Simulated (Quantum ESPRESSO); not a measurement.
# Calculated records

Some values are withheld and marked by numbers in brackets.

**Angle-resolved view of the (110) face of CsCl-type AlRu (12-atom slab)**

The cell holds 12 atoms: 6 Al and 6 Ru. Its edges and angles: a = 2.992 Å, b = 4.231 Å, c = 26.577 Å, α = 90.0°, β = 90.0°, γ = 90.0°. It derives from AlRu. How the cell was made: stoichiometric; both faces alike; atoms in the cell: 12.; then relaxed. Regions: L1, 2 atoms (1 Ru and 1 Al); L2, 2 atoms (1 Ru and 1 Al); L3, 2 atoms (1 Al and 1 Ru); mid, 2 atoms (1 Al and 1 Ru); rest, 4 atoms (2 Al and 2 Ru). Vacuum lies along c.

```xyz
12
Lattice="2.9916 0.0000 0.0000 0.0000 4.2308 0.0000 0.0000 0.0000 26.5769" Properties=species:S:1:pos:R:3
Al    2.9916    0.0000   18.5271
Ru    1.4958    2.1154   18.5044
Al    2.9916    2.1154   16.4337
Ru    1.4958    0.0000   16.4259
Al    2.9916    0.0000   14.3461
Ru    1.4958    2.1154   14.3461
Al    2.9916    2.1154   12.2308
Ru    1.4958    0.0000   12.2308
Al    2.9916    0.0000   10.1432
Ru    1.4958    2.1154   10.1510
Al    2.9916    2.1154    8.0498
Ru    1.4958    0.0000    8.0725
```

```yaml
method: DFT, PBEsol, plane waves, ultrasoft GBRV pseudopotentials, scalar-relativistic
program: Quantum ESPRESSO 7.5
settings_of_one_run: cutoff 544.2 eV, 12×10×1 k-mesh, fd occupations, smearing width 0.05 eV, gbrv-pbesol-1.5, 68 bands, photon energies (21.2, 150, 1486.7, 2150, 5950) eV, gaussian fwhm 0.15 eV, lorentzian fwhm at zero 0.05 eV, lorentzian slope 0.05 eV per eV, sample temperature 20 K, light linear, analyser angle 10 deg from the beam (unpolarised) or the polarisation (linear), emission gaussian fwhm 0.2 eV, emission angle 30 deg from the normal, DOS method Gaussian
work_function: [1]
ru_4d_centre_of_the_filled_part_above_minus_10_ev_from_the_plotted_curve_layer_1: -1.83 eV
ru_4d_centre_of_the_filled_part_above_minus_10_ev_from_the_plotted_curve_layer_3: -2.18 eV
ru_4d_centre_of_the_filled_part_above_minus_10_ev_from_the_plotted_curve_middle: -2.18 eV
```

Fill in the bracketed values.

[1] work function (AlRu): 4.80 eV. The Fermi level of the (110) face of CsCl-type AlRu (12-atom slab) lies 4.80 eV below the vacuum.

Wall times in the study that this comes from, which may hold more runs than are used here (PBEsol, AlRu, 12 atoms, cutoff 544.2 eV), on shared hosts:

| program | run | k-mesh | hardware | wall time |
| --- | --- | --- | --- | --- |
| Quantum ESPRESSO's pw.x | relaxation of atoms | 10×8×1 | 4 MPI ranks of Arm Neoverse V1 | 30 min |
| Quantum ESPRESSO's pw.x | SCF | 12×10×1 | 4 MPI ranks of Arm Neoverse V1 | 5.3 min |
| Quantum ESPRESSO's pp.x and average.x | post-processing | 12×10×1 | 1 thread of Arm Neoverse V1 | 2.1 s |
| Quantum ESPRESSO's projwfc.x | projections | 12×10×1 | 4 MPI ranks of Arm Neoverse V1 | 4.7 s |
| Quantum ESPRESSO's pw.x | bands at fixed density | – | 4 MPI ranks of Arm Neoverse V1 | 1.9 min |

Each time is that of one step. Some steps read the files of earlier runs, which need not all be listed here.

[Logs are printed without paths, hosts, clocks, repeated set-up lines and the standing remarks that a program may print on its own settings, such as how far it seeks lower states.]

[Hosts, paths, dates, database ids (printed as entryN), source tags and the programs' standing remarks are cut or masked in the printed files.]

[Maps of the electrostatic potential energy from the unnamed code leave out the sawtooth potential of an applied field or a dipole correction, so their vacuum need not be flat; work functions include it.]
